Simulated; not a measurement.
# Ti (P6_3/mmc, 2 atoms in the cell): energy less the reference against volume, fitted and tested on a withheld row

System: Ti (P6_3/mmc, 2 atoms in the cell), 2 Ti in the cell. From the study “Ti (P6_3/mmc, 2 atoms in the cell): zone-centre modes under pressure”.

Method: DFT PBEsol, scalar-relativistic, plane waves, PAW; PAW set soft_1. Settings shared by all rows: cutoff 420 eV. The PAW files were made for PBE; the program adapts parts of them to the functional of the run, but their partial waves stay those of PBE, an approximation that was not tested in this session. Only the zone centre was solved, so an instability at another wavevector cannot show here.

Each row is one cell with its response, relaxed at fixed volume as far as symmetry leaves anything free; energies are extrapolated to zero smearing, and E0 is that at rest; shape and atoms are relaxed in each cell where symmetry leaves them free; all runs use 18×18×12 k points and Methfessel-Paxton smearing of 0.2 eV.

The table, with one value held back:

| volume (Å³/atom) | energy less the reference (meV/atom) |
| --- | --- |
| 15.044 | 73.26 |
| 15.378 | 45.42 |
| 15.713 | 24.77 |
| 16.047 | 10.68 |
| 16.381 | 2.60 |
| 16.548 | 0.64 |
| 16.716 | 0.00 |
| 17.05 | ? |
| 17.384 | 9.39 |
| 17.719 | 20.55 |

**Question.** Fit the rows given and predict the energy less the reference at volume = 17.05 Å³/atom.

**Law.** Energy against volume follows the Birch–Murnaghan form, which is a polynomial in the Eulerian strain: third order, a cubic in t = (V/16.548)^(−2/3) − 1. In symbols, E = c0 + c1 t + c2 t² + c3 t³, with energy less the reference in meV/atom.

**Fit.** Least squares on 9 rows gives c0 = 0.65018, c1 = 192.379, c2 = 14183.9 and c3 = -3615.71.

| volume (Å³/atom) | t | computed | fit | computed − fit |
| --- | --- | --- | --- | --- |
| 15.044 | 0.065585 | 73.26 | 73.258 | 0.002 |
| 15.378 | 0.050099 | 45.42 | 45.435 | -0.015 |
| 15.713 | 0.035121 | 24.77 | 24.745 | 0.025 |
| 16.047 | 0.020707 | 10.68 | 10.683 | -0.003 |
| 16.381 | 0.006785 | 2.60 | 2.607 | -0.007 |
| 16.548 | 0 | 0.64 | 0.650 | -0.010 |
| 16.716 | -0.0067114 | 0.00 | -0.001 | 0.001 |
| 17.384 | -0.032323 | 9.39 | 9.373 | 0.017 |
| 17.719 | -0.044558 | 20.55 | 20.559 | -0.009 |

The slope vanishes at t = -0.006764, so the minimum lies at V = 16.548 × (1 + t)^(−3/2) = 16.72 Å³/atom. There B = V d²E/dV² = (4/9)(1 + t)² (d²E/dt²) / V = 120 GPa.

**Prediction.** At volume = 17.05 Å³/atom, t = -0.019726, so the law predicts 2.402 meV/atom. The computed value is 2.41 meV/atom, 0.008 above the prediction. The row lies between fitted rows, so this is an interpolation. The miss is smaller than the rms residual of the fit, 0.012.

Wall times in the study that this comes from, which may hold more runs than are used here (PBEsol, Ti, 2 atoms, cutoff 420 eV), all on 4 threads of Intel Xeon Platinum 8581C at 2.30GHz (Emerald Rapids), shared host:

| run | k-mesh | runs | wall time |
| --- | --- | --- | --- |
| cell relaxation | 18×18×10 | 1 | 5.7 s |
| cell relaxation | 18×18×12 | 10 | 2.7 to 3.5 s each |
| DFPT phonons | 18×18×12 | 10 | 14 to 15 s each |

[Hosts, paths, dates, database ids (printed as entryN), source tags and the programs' standing remarks are cut or masked in the printed files.]
